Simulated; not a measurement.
**What other settings do to the phonons of C3N4 (P-43m)**

Wanted: the effect of changed and faulty phonon settings on C3N4 (P-43m).

Method: DFT PBEsol, scalar-relativistic, plane waves, PAW.

## (1) The structure

It takes space group P-43m (No. 215, cubic). Conventional cell: a = 3.430 Å, b = 3.430 Å, c = 3.430 Å, α = 90.00°, β = 90.00°, γ = 90.00°. Nearest to C lie 4 N at 1.48 Å. N has 3 C at 1.48 Å nearest. Farther neighbours and most contacts between anions are not listed.

Structure file:

```cif
data_structure
_symmetry_space_group_name_H-M 'P 1'
_symmetry_Int_Tables_number 1
_cell_length_a 3.4300
_cell_length_b 3.4300
_cell_length_c 3.4300
_cell_angle_alpha 90.000
_cell_angle_beta 90.000
_cell_angle_gamma 90.000
_cell_volume 40.35
loop_
_atom_site_label
_atom_site_type_symbol
_atom_site_fract_x
_atom_site_fract_y
_atom_site_fract_z
_atom_site_occupancy
C1 C 0.00000 0.00000 0.50000 1
C2 C 0.50000 0.00000 0.00000 1
C3 C 0.00000 0.50000 0.00000 1
N4 N 0.24603 0.24603 0.75397 1
N5 N 0.75397 0.75397 0.75397 1
N6 N 0.24603 0.75397 0.24603 1
N7 N 0.75397 0.24603 0.24603 1
```

## (2) Modes at Γ

The cell comes from relaxations at this level that are not shown. The zone centre is the only wavevector solved here; it holds the modes that light can see, as far as symmetry allows. The response to a homogeneous field gives the Born charges and the dielectric tensor, and its change with displacement the Raman tensors.

File input.yaml:

```yaml
crystal:
  lattice:
    - [3.430009653, 0.0, 0.0]
    - [0.0, 3.430009653, 0.0]
    - [0.0, 0.0, 3.430009653]
  atoms:
    - { symbol: C, position: [0.0, 0.0, 0.5] }
    - { symbol: C, position: [0.5, 0.0, 0.0] }
    - { symbol: C, position: [0.0, 0.5, 0.0] }
    - { symbol: "N", position: [0.2460314177, 0.2460314177, 0.7539685823] }
    - { symbol: "N", position: [0.7539685823, 0.7539685823, 0.7539685823] }
    - { symbol: "N", position: [0.2460314177, 0.7539685823, 0.2460314177] }
    - { symbol: "N", position: [0.7539685823, 0.2460314177, 0.2460314177] }
kpoints:
  mp_grid: { grid: [8, 8, 8] }
hamiltonian:
  xc: pbesol
scf:
  occupations: { method: fixed }
output:
  eigenvalues: true
phonons:
  method: dfpt
  dielectric: true
  rigid_motions: translations
  raman: true
```

The run is started by

```bash
$ dft run input.yaml --threads 4 --pin off --max-ram 7168MiB --backend cpu --events-out ev --progress --plain --runs-dir out
```

Numbers of over 12 decimals in the logs are rounded to 6 here.

Log:

```text
Engine: dft, aarch64-unknown-linux-gnu
Pseudopotentials: kind: paw
Pseudopotential: C, paw, valence charge 4, recommended cutoff 420 eV (normal), C.paw
Pseudopotential: N, paw, valence charge 5, recommended cutoff 420 eV (normal), N.paw
Functional definition: PBEsol
  exchange = pbesol_x
  correlation = pbesol_c
Crystal: 7 atoms, lattice volume = 40.354 Å³
Basis set: ecut = 420 eV, 751 PW (Γ), exchange–correlation on 48×48×48 points (8 copies of the dense FFT grid, shifted against one another)
Bands: 23, of which v1, the nominal top of the filled ones, is band 16 counted from 1 (15 counted from 0)
Symmetry: 24 space group operations
k-points: 260 of 512 (irreducible under 1 space group operation, time reversal used)
Non-local potential: C, projectors of the file, l = 0: 2, l = 1: 2, l = 2: 1
Non-local potential: N, projectors of the file, l = 0: 2, l = 1: 2, l = 2: 1
PAW form: soft (Blöchl's): semilocal exchange-correlation on the pseudo side does not see the compensation charge
PAW frozen core: C, regenerated for the run's functional, and the local potential with it (the file was generated under x = pbe(κ = 0.804, μ = 0.219515), c = pbe(β = 0.066725))
PAW frozen core: N, regenerated for the run's functional, and the local potential with it (the file was generated under x = pbe(κ = 0.804, μ = 0.219515), c = pbe(β = 0.066725))
PAW one-centre angular grid: C, 110 points (default); XC on 64 Gauss nodes
PAW one-centre angular grid: N, 110 points (default); XC on 64 Gauss nodes
Initial density: superposition of atomic densities (neutral atoms: chi_scale 0, normalization atom), corrected by the library's trained network
Initial wavefunctions: pseudopotential atomic-orbital guess
Functional: x = pbesol(κ = 0.804, μ = 0.123457), c = pbesol(β = 0.046)
SCF iter   1: F=—  HF=-2250.579772 eV  |F-HF|=—  |Δ(HF+E_count)|=         —  Δρ=1.12e-2  dr2=3.99e-2  ethr=1.77e-3  ⟨swp⟩=5.1  Hψ=25335  notcnv=0  defer=1141
preconditioner: auto → Resta (q_TF=auto, 2.625 Å⁻¹)  ε∞=4.5  [insulator: Δε(μ)=2.479 eV  Ē_g=17.675 eV  n_scr=18 (ndim 8)  ℏωp=33.1 eV  f_vac=0.000  ε∞_Penn≈4.5]
SCF iter   2: F=—  HF=-2250.570711 eV  |F-HF|=—  |Δ(HF+E_count)|=   9.06e-3  Δρ=5.82e-3  dr2=9.70e-3  ethr=1.25e-4  ⟨swp⟩=2.2  Hψ=9404  notcnv=0  defer=1286
SCF iter   3: F=—  HF=-2250.568380 eV  |F-HF|=—  |Δ(HF+E_count)|=   2.33e-3  Δρ=1.37e-3  dr2=5.90e-4  ethr=3.03e-5  ⟨swp⟩=2.6  Hψ=9580  notcnv=0  defer=1288
SCF iter   4: F=—  HF=-2250.568315 eV  |F-HF|=—  |Δ(HF+E_count)|=   6.55e-5  Δρ=3.75e-4  dr2=2.44e-5  ethr=1.84e-6  ⟨swp⟩=2.0  Hψ=9317  notcnv=0  defer=1288
SCF iter   5: F=—  HF=-2250.568331 eV  |F-HF|=—  |Δ(HF+E_count)|=   1.61e-5  Δρ=4.24e-5  dr2=3.16e-7  ethr=7.62e-8  ⟨swp⟩=2.4  Hψ=9418  notcnv=0  defer=615
SCF iter   6: F=—  HF=-2250.568330 eV  |F-HF|=—  |Δ(HF+E_count)|=   5.70e-7  Δρ=7.88e-6  dr2=1.02e-8  ethr=9.86e-10  ⟨swp⟩=2.0  Hψ=8336  notcnv=0  defer=600
SCF iter   7: F=—  HF=-2250.568330 eV  |F-HF|=—  |Δ(HF+E_count)|=   1.21e-8  Δρ=1.18e-6  dr2=3.65e-10  ethr=3.20e-11  ⟨swp⟩=2.0  Hψ=9341  notcnv=0  defer=600
SCF iter   8: F=-2250.568330 eV  HF=-2250.568330 eV  |F-HF|=5.00e-12  |Δ(HF+E_count)|=  2.24e-10  Δρ=1.98e-7  dr2=9.31e-12  ethr=1.00e-12  ⟨swp⟩=12.4  Hψ=35365  notcnv=0
SCF 1 converged in 8 iterations: F = -2250.568330 eV  dr2 = 9.31e-12
  greatest PAW one-centre occupation: 0.782 electrons in one spin orbital (limit 2), on the N atom at site 5 (counted from 0), in its partial waves of l = 0
DFPT response loops at Γ: preconditioner auto → none (the input reference at scf.mixing.eps_inf says where Resta's filter doesn't serve); β = 0.50; Broyden in place of MSR1
── the response to a field inside a basis, on 8×8×8 k-points: an SCF that follows is theirs, and a resumed run solves both again ──
Bands: 17, of which v1, the nominal top of the filled ones, is band 16 counted from 1 (15 counted from 0)
k-points: 20 of 512 (time reversal used)
Initial density: handed on by an earlier stage of this run
Initial wavefunctions: pseudopotential atomic-orbital guess (no wavefunctions were taken with the density)
Eigensolver: Dense (20 Hₖ)
SCF iter   1: F=—  HF=-2250.569770 eV  |F-HF|=—  |Δ(HF+E_count)|=         —  Δρ=6.80e-4  dr2=2.76e-5  ethr=1.00e-1
preconditioner: auto → Resta (q_TF=auto, 2.625 Å⁻¹)  ε∞=5.7  [insulator: Δε(μ)=2.767 eV  Ē_g=15.252 eV  n_scr=18 (ndim 8)  ℏωp=33.1 eV  f_vac=0.000  ε∞_Penn≈5.7]
SCF iter   2: F=—  HF=-2250.569781 eV  |F-HF|=—  |Δ(HF+E_count)|=   1.14e-5  Δρ=3.52e-4  dr2=7.36e-6  ethr=8.63e-8
SCF iter   3: F=—  HF=-2250.569786 eV  |F-HF|=—  |Δ(HF+E_count)|=   5.10e-6  Δρ=3.78e-5  dr2=2.41e-7  ethr=2.30e-8
SCF iter   4: F=—  HF=-2250.569786 eV  |F-HF|=—  |Δ(HF+E_count)|=   1.14e-8  Δρ=9.07e-6  dr2=1.46e-8  ethr=7.54e-10
SCF iter   5: F=—  HF=-2250.569786 eV  |F-HF|=—  |Δ(HF+E_count)|=   1.19e-9  Δρ=7.25e-7  dr2=1.28e-10  ethr=4.56e-11
SCF iter   6: F=-2250.569786 eV  HF=-2250.569786 eV  |F-HF|=2.73e-12  |Δ(HF+E_count)|=  3.68e-11  Δρ=1.24e-7  dr2=3.71e-12  ethr=1.00e-12
SCF 1 converged in 6 iterations: F = -2250.569786 eV  dr2 = 3.71e-12
  greatest PAW one-centre occupation: 0.782 electrons in one spin orbital (limit 2), on the N atom at site 6 (counted from 0), in its partial waves of l = 0
DFPT response loops at Γ: mixed as the last ones told, above
DFPT response loops at Γ: mixed as the last ones told, above
SCF converged after 8 iterations
Free energy (F): -2250.568330 eV
Harris-Foulkes:  -2250.568330 eV  (|F-HF|=5.00e-12)
Internal energy: -2250.568330 eV  (E = F + TS)
E sigma→0 (E₀):  -2250.568330 eV
Fermi energy:    13.353232 eV
--- Per-component energies (eV) ---
  E_band       = 90.403425
  E_kinetic    = 805.903508
  E_local      = -807.549024  (includes V_loc(G=0)·N_el)
  E_nonlocal   = 261.650009
  E_hartree    = 205.499139
  E_xc         = -381.557476
  E_vxc        = -482.743716  (∫ρ·V_xc dr)
  E_paw        = -776.739408  (= ΣΔE_a)
  E_vpaw       = -97.856014  (= ΣTr[D̂ρ^β])
  E_aug_tail   = 0.000403  (compensation charges beyond the density's cutoff)
  E_ewald      = -1557.951178
  E_core_change = 0.175697  (= ΣΔE_core)
  E_smearing   = -0.000000  (= −TS)
  E_closure    = 0.000000  (closes the sum)
  Σ components = -2250.568330   (vs F -2250.568330, Δ=0.00e0)
--- Band table (eV; the first three rows and the last of 260) ---
  k-point 0: bands = [... 12 lower, 6.8140, 13.3532, 13.3532, 13.3532, 15.7912, 15.7912, 15.7912, 18.6604, ... 3 higher]
  k-point 1: bands = [... 12 lower, 6.6495, 12.9987, 13.1387, 13.1387, 15.8514, 16.3704, 16.3704, 18.8690, ... 3 higher]
  k-point 2: bands = [... 12 lower, 6.6536, 12.0589, 12.6190, 12.6190, 16.0568, 17.9088, 17.9088, 19.1827, ... 3 higher]
  k-point 259: bands = [... 12 lower, 7.6512, 13.0993, 13.0993, 13.0993, 19.3628, 19.3628, 19.3628, 19.9701, ... 3 higher]
--- Phonons (Γ-DFPT): 3 representative perturbations + reference, on 260 of 512 k-points (Σ response iterations 9) ---
  k mesh reduced under 1 symmetry operation, with k and −k counted as one. Each operation leaves every solved perturbation unchanged. A smaller set is not considered because the run solves the response to a homogeneous field
  ASR residual: 1.412e-5 → 0.000e0 eV/Å²; symmetrization residual: 1.355e-6 eV/Å²
  ASR residual per site (eV/Å²): 5.25e-6 5.25e-6 5.25e-6 1.41e-5 1.41e-5 1.41e-5 1.41e-5
  Γ frequencies (cm⁻¹): 0.00 0.00 0.00 714.68 714.68 714.68 717.83 717.83 717.83 808.50 808.50 808.50 959.20 1011.64 1011.64 1011.64 1073.42 1073.42 1232.88 1232.88 1232.88
  ε∞ (high-frequency dielectric tensor):
        5.309979     0.000000    -0.000000
        0.000000     5.309979    -0.000000
       -0.000000    -0.000000     5.309979
  ε⁰ (static dielectric tensor: ions relaxed, cell fixed):
        7.484199     0.000000    -0.000000
        0.000000     7.484199     0.000000
       -0.000000     0.000000     7.484199
  ε⁰ − ε∞ (ionic part):
        2.174220     0.000000    -0.000000
        0.000000     2.174220     0.000000
       -0.000000     0.000000     2.174220
  softest optical mode at Γ: 714.68 cm⁻¹; the repairs (sum rule, projections) moved no ω² at Γ by more than (1.13 cm⁻¹)²
  Born effective charges Z* (e; rows j = field, columns β = displacement):
    site 0:
         1.66801    0.00000    0.00000
        -0.00000    1.66801   -0.00000
        -0.00000   -0.00000    2.74293
    site 1:
         2.74293    0.00000    0.00000
         0.00000    1.66801    0.00000
        -0.00000   -0.00000    1.66801
    site 2:
         1.66801    0.00000    0.00000
        -0.00000    2.74293   -0.00000
         0.00000   -0.00000    1.66801
    site 3:
        -1.51974    0.11942   -0.11942
         0.11942   -1.51974   -0.11942
        -0.11942   -0.11942   -1.51974
    site 4:
        -1.51974    0.11942    0.11942
         0.11942   -1.51974    0.11942
         0.11942    0.11942   -1.51974
    site 5:
        -1.51974   -0.11942    0.11942
        -0.11942   -1.51974   -0.11942
         0.11942   -0.11942   -1.51974
    site 6:
        -1.51974   -0.11942   -0.11942
        -0.11942   -1.51974    0.11942
        -0.11942    0.11942   -1.51974
  Z* charge neutrality: 3.758e-3 e pre-enforcement
  solved inside a basis spanned on kpoints, on 8×8×8 k-points: ε∞ is read to err by 1.5e-2, Z* by 1.0e-2 e (field_mesh: kpoints solves on kpoints); Z* is corrected for what the basis lacks
  Raman tensors (in the event stream and the table raman_tensors.tsv): an entry may err by 7.8e-2 Å², one of the second-order susceptibility by 1.6e-2 pm/V (basis, points and sum rule); their sum over the sites missed zero by 3.295e-5 Å² ahead of its enforcement
  optical modes at Γ without the LO–TO term, one row a degenerate level:
      ω (cm⁻¹)  modes    IR ((D/Å)²/amu)  static Raman (Å⁴/amu)  depolarisation
        714.68      3            10.5123                52.2311           0.750
        717.83      3             0.0000                 0.0000               —
        808.50      3             0.0000                 0.0000               —
        959.20      1             0.0000                46.5891           0.000
       1011.64      3            93.1128               171.1770           0.750
       1073.42      2             0.0000                51.8784           0.750
       1232.88      3            18.0073                78.6599           0.750
  optical modes at Γ + LO–TO along q̂ = [1.0000, 0.0000, 0.0000]:
      ω (cm⁻¹)  modes    IR ((D/Å)²/amu)  static Raman (Å⁴/amu)  depolarisation
        714.68      2             7.0082                34.8207           0.750
        717.83      3             0.0000                 0.0000               —
        728.99      1             1.2095                26.8077           0.750
        808.50      3             0.0000                 0.0000               —
        959.20      1             0.0000                46.5891           0.000
       1011.64      2            62.0752               114.1180           0.750
       1073.42      2             0.0000                51.8784           0.750
       1131.41      1            17.3607                18.9098           0.750
       1232.88      2            12.0049                52.4399           0.750
       1283.06      1            21.9740                58.1211           0.750
  optical modes at Γ + LO–TO along q̂ = [0.0000, 1.0000, 0.0000]:
      ω (cm⁻¹)  modes    IR ((D/Å)²/amu)  static Raman (Å⁴/amu)  depolarisation
        714.68      2             7.0082                34.8207           0.750
        717.83      3             0.0000                 0.0000               —
        728.99      1             1.2095                26.8077           0.750
        808.50      3             0.0000                 0.0000               —
        959.20      1             0.0000                46.5891           0.000
       1011.64      2            62.0752               114.1180           0.750
       1073.42      2             0.0000                51.8784           0.750
       1131.41      1            17.3607                18.9098           0.750
       1232.88      2            12.0049                52.4399           0.750
       1283.06      1            21.9740                58.1211           0.750
  optical modes at Γ + LO–TO along q̂ = [0.0000, 0.0000, 1.0000]:
      ω (cm⁻¹)  modes    IR ((D/Å)²/amu)  static Raman (Å⁴/amu)  depolarisation
        714.68      2             7.0082                34.8207           0.750
        717.83      3             0.0000                 0.0000               —
        728.99      1             1.2095                26.8077           0.750
        808.50      3             0.0000                 0.0000               —
        959.20      1             0.0000                46.5891           0.000
       1011.64      2            62.0752               114.1180           0.750
       1073.42      2             0.0000                51.8784           0.750
       1131.41      1            17.3607                18.9098           0.750
       1232.88      2            12.0049                52.4399           0.750
       1283.06      1            21.9740                58.1211           0.750
```

Run time: 6.2 min. Hardware: 4 threads of Arm Neoverse N1, shared host; peak memory 1.3 GiB.

In the SCF lines HF is the Harris–Foulkes energy and dr2 the Hartree energy of the density residual, in eV; the loop may stop once dr2 is under the threshold and the program's other checks hold. Hψ counts applications of the Hamiltonian.

This step gave:

```
gap on the k-mesh                                       : 2.438 eV
volume per atom                                         : 5.765 Å³
sum-rule residual before enforcement                    : 1.41e-5 eV/Å²
miss of the charge sum rule                             : 0.003758 e
estimated error of the dielectric tensor                : 0.01513
estimated error of the Born charges                     : 0.01010 e
point group                                             : -43m
highest optical mode at the zone centre (no LO-TO term) : 1233 cm⁻¹
lowest optical zone-centre mode                         : 714.7 cm⁻¹
mean high-frequency dielectric constant                 : 5.31
largest Born charge (third of the trace)                : 2.026 e
mean static dielectric constant                         : 7.484
top of the zone-centre spectrum with the field          : 1283 cm⁻¹
```

Without the LO-TO term. Patterns of degenerate modes are one choice out of their space. Modes at Γ, with each element's share of the kinetic energy:

| mode | frequency (cm⁻¹) | symmetry | C % | N % |
| --- | --- | --- | --- | --- |
| 1 | 0.0 | acoustic | 39 | 61 |
| 2 | 0.0 | acoustic | 39 | 61 |
| 3 | 0.0 | acoustic | 39 | 61 |
| 4 | 714.7 | T2 | 8 | 92 |
| 5 | 714.7 | T2 | 8 | 92 |
| 6 | 714.7 | T2 | 8 | 92 |
| 7 | 717.8 | T1 | 41 | 59 |
| 8 | 717.8 | T1 | 41 | 59 |
| 9 | 717.8 | T1 | 41 | 59 |
| 10 | 808.5 | T1 | 59 | 41 |
| 11 | 808.5 | T1 | 59 | 41 |
| 12 | 808.5 | T1 | 59 | 41 |
| 13 | 959.2 | A1 | 0 | 100 |
| 14 | 1011.6 | T2 | 66 | 34 |
| 15 | 1011.6 | T2 | 66 | 34 |
| 16 | 1011.6 | T2 | 66 | 34 |
| 17 | 1073.4 | E | 0 | 100 |
| 18 | 1073.4 | E | 0 | 100 |
| 19 | 1232.9 | T2 | 87 | 13 |
| 20 | 1232.9 | T2 | 87 | 13 |
| 21 | 1232.9 | T2 | 87 | 13 |

Displacements in mode 5 (714.7 cm⁻¹), the largest set to 1:
```
C1   0.00 -0.20  0.36
C2  -0.01 -0.20  0.19
C3   0.00 -0.38  0.19
N4   1.00  0.66 -0.68
N5   0.03 -0.30  0.36
N6  -0.99  0.64 -0.66
N7  -0.02 -0.33  0.34
```

Displacements in mode 7 (717.8 cm⁻¹), the largest set to 1:
```
C1   0.16 -1.00  0.00
C2   0.00  1.00 -0.41
C3  -0.16  0.00  0.41
N4  -0.78  0.32 -0.47
N5  -0.33 -0.14  0.47
N6   0.78  0.14 -0.64
N7   0.33 -0.32  0.64
```

Before it was imposed, the acoustic sum rule was missed by 1.4e-5 eV/Å² and the charge sum rule by 0.0038 e. Small misses are needed for a sound result but don't prove that mesh and cutoff are converged. The lowest optical mode is real, 715 cm⁻¹.

(Continued in part 2 of 2.)

[Logs are printed without paths, hosts, clocks, repeated set-up lines and the standing remarks that a program may print on its own settings, such as how far it seeks lower states.]

[Hosts, paths, dates, database ids (printed as entryN), source tags and the programs' standing remarks are cut or masked in the printed files.]
